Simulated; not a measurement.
# GaS (P6_3/mmc): bands and screening cutoff converge together

Aim: vary empty bands and screening cutoff apart and together in G0W0 on GaS (P6_3/mmc).

Method: G0W0 on PBE, plane waves, PAW; PAW set soft_1.

## Step 1: Set-up

Symmetry: P6_3/mmc, No. 194, hexagonal system. Conventional cell: a = 3.585 Å, b = 3.585 Å, c = 15.500 Å, α = 90.00°, β = 90.00°, γ = 120.00°. Nearest to Ga lie 3 S at 2.34 Å and 1 Ga at 2.48 Å. Nearest to S lie 3 Ga at 2.34 Å. Farther neighbours and most contacts between anions are not listed.

The cell and positions come from the Crystallography Open Database and are kept as given unless a step says otherwise.

## Step 2: 138 empty bands, screening to 50 eV

G0W0 replaces the xc potential by the self-energy, built once from these orbitals. Only a window of levels is corrected, while the sums run over the empty bands that the input names. This step takes PAW set soft_1 files.

File input.yaml:

```yaml
crystal:
  lattice:
    - [3.585, 0.0, 0.0]
    - [-1.7925, 3.1047010726, 0.0]
    - [0.0, 0.0, 15.5]
  atoms:
    - { symbol: Ga, position: [0.3333333333, 0.6666666667, 0.17] }
    - { symbol: Ga, position: [0.6666666667, 0.3333333333, 0.67] }
    - { symbol: Ga, position: [0.3333333333, 0.6666666667, 0.33] }
    - { symbol: Ga, position: [0.6666666667, 0.3333333333, 0.83] }
    - { symbol: S, position: [0.3333333333, 0.6666666667, 0.6] }
    - { symbol: S, position: [0.6666666667, 0.3333333333, 0.1] }
    - { symbol: S, position: [0.3333333333, 0.6666666667, 0.9] }
    - { symbol: S, position: [0.6666666667, 0.3333333333, 0.4] }
kpoints:
  mp_grid: { grid: [6, 6, 2] }
hamiltonian:
  xc: pbe
  pseudopotentials: { kind: paw, paw: { folder: soft_1 } }
scf:
  occupations: { method: fixed }
gw:
  n_empty_bands: 138
  ecut_chi: 50
  qp_bands: [v2, c2]
  qp_kpoints: band_edges
  screening: { model: contour_deformation }
```

The run is started by

```bash
dft run input.yaml --threads 2 --pin off --max-ram 73728MiB --backend cuda --events-out ev --progress --plain --runs-dir out --devices 1 --max-vram 13GiB
```

Numbers of over 12 decimals in the logs are rounded to 6 here.

Output:

```text
GPUs: using 1 of 1 available (devices: 1).
Engine: dft, x86_64-unknown-linux-gnu
Pseudopotentials: kind: paw
Pseudopotential: Ga, paw, valence charge 13, recommended cutoff 420 eV (normal), soft_1/Ga.paw
Pseudopotential: S, paw, valence charge 6, recommended cutoff 420 eV (normal), soft_1/S.paw
Functional definition: PBE
  parameter kappa = 0.804
  parameter beta = 0.066725
  exchange = pbe_x(kappa = kappa, mu = beta*pi^2/3)
  correlation = pbe_c(beta = beta)
device memory: the entry about to start is reckoned to put 1.8 GiB on a device that reports 51.7 GiB free (of which the cap on the GPU budget leaves the run 13.0 GiB)
GPU FFT provider: cuFFT
GPU libraries: cuBLAS 13.8.2, cuFFT 12.4.0, cuSOLVER 12.3.4
Crystal: 8 atoms, lattice volume = 172.520 Å³
Basis set: ecut = 420 eV, 3333 PW (Γ)
Bands: 46, of which v1, the nominal top of the filled ones, is band 38 counted from 1 (37 counted from 0)
Symmetry: 24 space group operations
Space group: P63/mmc (ITA 194), of the structure as read, at distance tolerance 5.6e-5 Å
k-points: 14 of 72
Non-local potential: Ga, projectors of the file, l = 0: 2, l = 1: 2, l = 2: 3, l = 3: 1
Non-local potential: S, projectors of the file, l = 0: 2, l = 1: 2, l = 2: 1
PAW form: soft (Blöchl's): semilocal exchange-correlation on the pseudo side does not see the compensation charge
PAW one-centre angular grid: Ga, 590 points (default); XC on 64 Gauss nodes
PAW one-centre angular grid: S, 110 points (default); XC on 64 Gauss nodes
Initial density: superposition of atomic densities (chi_scale 0.1, normalization cell, long waves kept (reshape's long-wave potential 0.58 eV rms))
Initial wavefunctions: pseudopotential atomic-orbital guess
GPU buffer pool allocated for 62208 grid points (all kernels)
GPU transforms: local potential and band sums: pruned to the plane-wave sphere, on 24×24×108
Functional: x = pbe(κ = 0.804, μ = 0.219515), c = pbe(β = 0.066725)
SCF iter   1: F=—  HF=-18747.583057 eV  |F-HF|=—  |Δ(HF+E_count)|=         —  Δρ=5.05e-2  dr2=9.63e0  ethr=3.10e-3  ⟨swp⟩=4.8  Hψ=2220  notcnv=0  defer=78
preconditioner: auto → Resta (q_TF=auto, 2.380 Å⁻¹)  ε∞=3.8  [insulator: Δε(μ)=1.269 eV  Ē_g=14.656 eV  n_scr=52 (ndim 8)  ℏωp=24.6 eV  f_vac=0.013  ε∞_Penn≈3.8]
SCF iter   2: F=—  HF=-18745.778314 eV  |F-HF|=—  |Δ(HF+E_count)|=    1.80e0  Δρ=2.39e-2  dr2=1.01e0  ethr=3.10e-3  ⟨swp⟩=4.0  Hψ=1514  notcnv=0  defer=61
SCF iter   3: F=—  HF=-18745.498433 eV  |F-HF|=—  |Δ(HF+E_count)|=   2.80e-1  Δρ=9.82e-3  dr2=1.65e-1  ethr=1.33e-3  ⟨swp⟩=3.3  Hψ=1210  notcnv=0  defer=80
SCF iter   4: F=—  HF=-18745.473169 eV  |F-HF|=—  |Δ(HF+E_count)|=   2.53e-2  Δρ=3.20e-3  dr2=1.42e-2  ethr=2.18e-4  ⟨swp⟩=2.9  Hψ=1176  notcnv=0  defer=84
SCF iter   5: F=—  HF=-18745.472810 eV  |F-HF|=—  |Δ(HF+E_count)|=   3.59e-4  Δρ=1.16e-3  dr2=2.89e-3  ethr=1.86e-5  ⟨swp⟩=2.0  Hψ=1160  notcnv=0  defer=84
SCF iter   6: F=—  HF=-18745.475451 eV  |F-HF|=—  |Δ(HF+E_count)|=   2.64e-3  Δρ=3.27e-4  dr2=2.12e-4  ethr=3.80e-6  ⟨swp⟩=2.1  Hψ=1120  notcnv=0  defer=84
SCF iter   7: F=—  HF=-18745.475826 eV  |F-HF|=—  |Δ(HF+E_count)|=   3.75e-4  Δρ=7.02e-5  dr2=9.96e-6  ethr=2.80e-7  ⟨swp⟩=2.0  Hψ=848  notcnv=0  defer=83
SCF iter   8: F=—  HF=-18745.475859 eV  |F-HF|=—  |Δ(HF+E_count)|=   3.37e-5  Δρ=1.47e-5  dr2=4.04e-7  ethr=1.31e-8  ⟨swp⟩=2.0  Hψ=893  notcnv=0  defer=60
SCF iter   9: F=-18745.475861 eV  HF=-18745.475861 eV  |F-HF|=6.92e-8  |Δ(HF+E_count)|=   1.26e-6  Δρ=3.68e-6  dr2=2.52e-8  ethr=1.32e-10  ⟨swp⟩=12.4  Hψ=3002  notcnv=0
SCF 1 converged in 9 iterations: F = -18745.475861 eV  dr2 = 2.52e-8
[...]
device memory: the entry about to start is reckoned to put 2.2 GiB (of the 2.2 GiB reckoned in all, the device holds 0.1 GiB already) on a device that reports 55.3 GiB free (of which the cap on the GPU budget leaves the run 13.0 GiB)
NSCF: frozen V_eff on 14 k-points
[...]
device memory: the entry about to start is reckoned to put 2.8 GiB on a device that reports 55.4 GiB free (of which the cap on the GPU budget leaves the run 13.0 GiB)
NSCF: frozen V_eff on 14 k-points
G₀W₀ screening: q 1/14
[... further progress lines ...]
SCF converged after 9 iterations
Free energy (F): -18745.475861 eV
Harris-Foulkes:  -18745.475861 eV  (|F-HF|=6.92e-8)
Internal energy: -18745.475861 eV  (E = F + TS)
E sigma→0 (E₀):  -18745.475861 eV
Fermi energy:    6.350155 eV
--- Per-component energies (eV) ---
  E_band       = -315.488280
  E_kinetic    = 868.620440
  E_local      = -7922.801438  (includes V_loc(G=0)·N_el)
  E_nonlocal   = -233.266421
  E_hartree    = 4596.323536
  E_xc         = -607.920049
  E_vxc        = -553.303019  (∫ρ·V_xc dr)
  E_paw        = -10400.658304  (= ΣΔE_a)
  E_vpaw       = -1667.388828  (= ΣTr[D̂ρ^β])
  E_aug_tail   = -0.000841  (compensation charges beyond the density's cutoff)
  E_ewald      = -5045.772784
  E_smearing   = -0.000000  (= −TS)
  E_closure    = -0.000000  (closes the sum)
  Σ components = -18745.475861   (vs F -18745.475861, Δ=0.00e0)
--- Band table (eV; the first three rows and the last of 14) ---
  k-point 0: bands = [... 34 lower, 4.9008, 4.9243, 4.9243, 6.3502, 7.9951, 8.6934, 9.1890, 9.3979, ... 4 higher]
  k-point 1: bands = [... 34 lower, 4.8943, 4.8943, 5.6242, 5.6242, 8.4352, 8.4352, 9.2753, 9.2753, ... 4 higher]
  k-point 2: bands = [... 34 lower, 4.4501, 4.5855, 5.2754, 6.1355, 9.0816, 9.3538, 9.4457, 9.7234, ... 4 higher]
  k-point 13: bands = [... 34 lower, 3.8014, 3.8014, 4.5164, 4.5164, 8.3502, 8.3502, 9.4121, 9.4121, ... 4 higher]
--- G₀W₀: contour deformation, 6 samples at zero and on the imaginary axis and 1 off it, 72 q-points, 138 empty bands' worth ---
  eigenvalues of the whole cell's RPA ε∞ on this k-mesh (on a slab, of 1 + 4πα/V) = 5.3265, 6.9366, 6.9366; static W/v taken at q = 0 is 0.148149
  gw.qp_kpoints: band_edges: 12 of 14 stored k-points solved, in 2 passes; an edge of the gap read off the rows below is read off those points alone
    valence top: of the k-points left out ik 9 came nearest to being solved in a further pass, in band 38 (counted from 1, as in the quasiparticle table): it holds the edge there only if its correction is more favourable than any solved in that band by at least 0.823 eV; those differ by 0.202 eV
    conduction bottom: of the k-points left out ik 11 came nearest to being solved in a further pass, in band 40 (counted from 1, as in the quasiparticle table): it holds the edge there only if its correction is more favourable than any solved in that band by at least 0.761 eV; those differ by 0.751 eV
    ik  band        ε_KS         Σx   Σc(E_QP)       V_xc       Z   E_QP_lin       E_QP  E_QP is
     0    37      4.9243   -19.2700     2.4351   -16.6139  0.7645     4.7026     4.7032  root
     0    38      6.3502   -17.5425     1.8254   -15.5188  0.7716     6.1514     6.1518  root
     0    39      7.9951   -10.4449    -3.4203   -14.7560  0.7942     8.8940     8.8858  root
     0    40      8.6934   -10.5413    -3.5856   -15.0855  0.7855     9.6639     9.6519  root
     1    37      5.6242   -16.7455     1.8361   -14.6348  0.7691     5.3487     5.3496  root
     1    38      5.6242   -16.7455     1.8361   -14.6348  0.7691     5.3487     5.3496  root
     1    39      8.4352   -10.8170    -3.4072   -15.1428  0.7880     9.3637     9.3539  root
     1    40      8.4352   -10.8170    -3.4072   -15.1428  0.7880     9.3637     9.3539  root
     2    37      5.2754   -16.3998     2.0332   -13.9936  0.7674     4.9004     4.9023  root
     2    38      6.1355   -17.4522     1.9017   -15.3305  0.7708     5.9150     5.9155  root
     2    39      9.0816   -10.7691    -3.6023   -15.3831  0.7820    10.1073    10.0933  root
     2    40      9.3538   -10.7158    -3.7142   -15.4943  0.7772    10.4358    10.4181  root
     3    37      5.7673   -17.1015     1.9644   -14.8593  0.7693     5.4886     5.4896  root
     3    38      5.7673   -17.1015     1.9644   -14.8593  0.7693     5.4886     5.4896  root
[...]
12    40      8.6480    -7.6844    -3.4102   -11.4920  0.7890     9.0475     9.0454  root
    13    37      4.5164   -16.6470     2.1944   -14.0949  0.7639     4.1567     4.1586  root
    13    38      4.5164   -16.6470     2.1944   -14.0949  0.7639     4.1567     4.1586  root
    13    39      8.3502    -7.2154    -3.3418   -10.9153  0.7938     8.7098     8.7084  root
    13    40      8.3502    -7.2154    -3.3418   -10.9153  0.7938     8.7098     8.7084  root
```

The job ended after 19 s (1 × NVIDIA H100 80GB HBM3 (shared by 6 runs) with 2 threads of AMD EPYC 7R13 (Zen 3), shared host; peak memory 1.3 GiB; 24 s of CPU time).

The column dr2 measures how far the density is from self-consistency, as an energy; F and HF (Harris–Foulkes) agree once it is small.

Numbers from this step:

```
bands summed                                 : 176
RPA ε∞ on this mesh (eigenvalues)            : 5.326, 6.937, 6.937
plane waves in the screening matrix          : 137
q-points in the mesh                         : 72
G0W0 gap on the mesh                         : 2.188 eV
k of the valence top                         : 0, 0, 0
k of the conduction bottom                   : 0, -0.5, 0
starting gap on the mesh                     : 1.576 eV
Z at the valence top                         : 0.7716
Z at the conduction bottom                   : 0.7965
least direct G0W0 gap on the computed points : 2.734 eV
```

The gap on the mesh goes from 1.58 eV to 2.19 eV, a correction of +0.61 eV. Between the two edge states, bare exchange in place of the xc potential would open the gap by 5.72 eV, and correlation takes back 5.11 eV.

## Step 3: 719 empty bands, screening to 50 eV

input.yaml, as its differences from that of step 2:

```diff
@@ -22,3 +22,3 @@
 gw:
-  n_empty_bands: 138
+  n_empty_bands: 719
   ecut_chi: 50
```

Output:

```text
GPUs: using 1 of 1 available (devices: 1).
[...]
GPU FFT provider: cuFFT
GPU libraries: cuBLAS 13.8.2, cuFFT 12.4.0, cuSOLVER 12.3.4
Crystal: 8 atoms, lattice volume = 172.520 Å³
Basis set: ecut = 420 eV, 3333 PW (Γ)
Bands: 46, of which v1, the nominal top of the filled ones, is band 38 counted from 1 (37 counted from 0)
Symmetry: 24 space group operations
[...]
k-points: 14 of 72
[...]
1    40      8.4352   -10.8170    -3.6725   -15.1428  0.7885     9.0931     9.0885  root
[...]
13    37      4.5164   -16.6470     2.0120   -14.0949  0.7652     3.9718     3.9763  root
    13    38      4.5164   -16.6470     2.0120   -14.0949  0.7652     3.9718     3.9763  root
    13    39      8.3502    -7.2154    -3.5399   -10.9153  0.7944     8.5106     8.5102  root
    13    40      8.3502    -7.2154    -3.5399   -10.9153  0.7944     8.5106     8.5102  root
[key lines of the parts left out:]
SCF converged after 9 iterations
Free energy (F): -18745.475861 eV
Fermi energy:    6.350155 eV
```

It took 92 s on 1 × NVIDIA H100 80GB HBM3 (shared by 6 runs) with 2 threads; peak memory 2.2 GiB; 2.4 min of CPU time.

This step gave:

| Property | Result |
| --- | --- |
| bands summed | 757 |
| RPA ε∞ on this mesh (eigenvalues) | 5.348, 6.962, 6.962 |
| plane waves in the screening matrix | 137 |
| G0W0 gap on the mesh | 2.163 eV |
| k of the valence top | 0, 0, 0 |
| k of the conduction bottom | 0, -0.5, 0 |
| starting gap on the mesh | 1.576 eV |
| least direct G0W0 gap on the computed points | 2.654 eV |

Against the run with 6×6×2 mesh, 138 empty bands, screening to 50 eV, PAW set soft_1 files, the gap moves by −0.03 eV.

## Step 4: 391 empty bands, screening to 100 eV

Bands and screening cutoff are moved together, since each hides the error of the other.

input.yaml, as its differences from that of step 3:

```diff
@@ -22,4 +22,4 @@
 gw:
-  n_empty_bands: 719
-  ecut_chi: 50
+  n_empty_bands: 391
+  ecut_chi: 100
   qp_bands: [v2, c2]
```

Output:

```text
GPUs: using 1 of 1 available (devices: 1).
[...]
GPU FFT provider: cuFFT
GPU libraries: cuBLAS 13.8.2, cuFFT 12.4.0, cuSOLVER 12.3.4
Crystal: 8 atoms, lattice volume = 172.520 Å³
Basis set: ecut = 420 eV, 3333 PW (Γ)
Bands: 46, of which v1, the nominal top of the filled ones, is band 38 counted from 1 (37 counted from 0)
Symmetry: 24 space group operations
[...]
k-points: 14 of 72
[...]
1    40      8.4352   -10.8170    -3.7898   -15.1428  0.7831     8.9743     8.9712  root
[...]
13    37      4.5164   -16.6470     1.8567   -14.0949  0.7606     3.8134     3.8210  root
    13    38      4.5164   -16.6470     1.8567   -14.0949  0.7606     3.8134     3.8210  root
    13    39      8.3502    -7.2154    -3.5318   -10.9153  0.7925     8.5187     8.5184  root
    13    40      8.3502    -7.2154    -3.5318   -10.9153  0.7925     8.5187     8.5184  root
[key lines of the parts left out:]
SCF converged after 9 iterations
Free energy (F): -18745.475861 eV
Fermi energy:    6.350155 eV
```

Elapsed: 55 s, on 1 × NVIDIA H100 80GB HBM3 (shared by 6 runs) with 2 threads; peak memory 1.8 GiB; 73 s of CPU time.

The G0W0 gap on the mesh is 2.348 eV.

## Step 5: 2035 empty bands, screening to 100 eV

input.yaml, as its differences from that of step 4:

```diff
@@ -22,3 +22,3 @@
 gw:
-  n_empty_bands: 391
+  n_empty_bands: 2035
   ecut_chi: 100
```

Output:

```text
GPUs: using 1 of 1 available (devices: 1).
[...]
GPU FFT provider: cuFFT
GPU libraries: cuBLAS 13.8.2, cuFFT 12.4.0, cuSOLVER 12.3.4
Crystal: 8 atoms, lattice volume = 172.520 Å³
Basis set: ecut = 420 eV, 3333 PW (Γ)
Bands: 46, of which v1, the nominal top of the filled ones, is band 38 counted from 1 (37 counted from 0)
Symmetry: 24 space group operations
[...]
k-points: 14 of 72
[...]
1    40      8.4352   -10.8170    -3.9611   -15.1428  0.7833     8.8013     8.7999  root
[...]
13    37      4.5164   -16.6470     1.7447   -14.0949  0.7609     3.6985     3.7090  root
    13    38      4.5164   -16.6470     1.7447   -14.0949  0.7609     3.6985     3.7090  root
    13    39      8.3502    -7.2154    -3.6172   -10.9153  0.7927     8.4330     8.4330  root
    13    40      8.3502    -7.2154    -3.6172   -10.9153  0.7927     8.4330     8.4330  root
[key lines of the parts left out:]
SCF converged after 9 iterations
Free energy (F): -18745.475861 eV
Fermi energy:    6.350155 eV
```

The job ended after 8.8 min (1 × NVIDIA H100 80GB HBM3 (shared by 6 runs) with 2 threads; peak memory 5.9 GiB; 13 min of CPU time).

The G0W0 gap on the mesh is 2.360 eV.

## Step 6: 138 empty bands, screening to 150 eV

input.yaml, as its differences from that of step 5:

```diff
@@ -22,4 +22,4 @@
 gw:
-  n_empty_bands: 2035
-  ecut_chi: 100
+  n_empty_bands: 138
+  ecut_chi: 150
   qp_bands: [v2, c2]
```

Output:

```text
GPUs: using 1 of 1 available (devices: 1).
[...]
GPU FFT provider: cuFFT
GPU libraries: cuBLAS 13.8.2, cuFFT 12.4.0, cuSOLVER 12.3.4
Crystal: 8 atoms, lattice volume = 172.520 Å³
Basis set: ecut = 420 eV, 3333 PW (Γ)
Bands: 46, of which v1, the nominal top of the filled ones, is band 38 counted from 1 (37 counted from 0)
Symmetry: 24 space group operations
[...]
k-points: 14 of 72
[...]
1    40      8.4352   -10.8170    -3.4530   -15.1428  0.7830     9.3168     9.3080  root
[...]
13    37      4.5164   -16.6470     2.1267   -14.0949  0.7600     4.0883     4.0910  root
    13    38      4.5164   -16.6470     2.1267   -14.0949  0.7600     4.0883     4.0910  root
    13    39      8.3502    -7.2154    -3.3001   -10.9153  0.7923     8.7519     8.7501  root
    13    40      8.3502    -7.2154    -3.3001   -10.9153  0.7923     8.7519     8.7501  root
[key lines of the parts left out:]
SCF converged after 9 iterations
Free energy (F): -18745.475861 eV
Fermi energy:    6.350155 eV
```

The job ended after 22 s (1 × NVIDIA H100 80GB HBM3 (shared by 6 runs) with 2 threads; peak memory 2.1 GiB).

The G0W0 gap on the mesh is 2.325 eV.

(Continued in part 2 of 2.)

[Paths, hosts, dates, memory and timing lines, banners, echoed tables and standing remarks are left out of the program output.]

[Logs are printed without paths, hosts, clocks, repeated set-up lines and the standing remarks that a program may print on its own settings, such as how far it seeks lower states.]

[Runs of the session that timed out or met a known fault of the program may be left out.]

[Cells called generated may have been cut or substituted from an entry of the Crystallography Open Database or the Materials Project.]

[Hosts, paths, dates, database ids (printed as entryN), source tags and the programs' standing remarks are cut or masked in the printed files.]
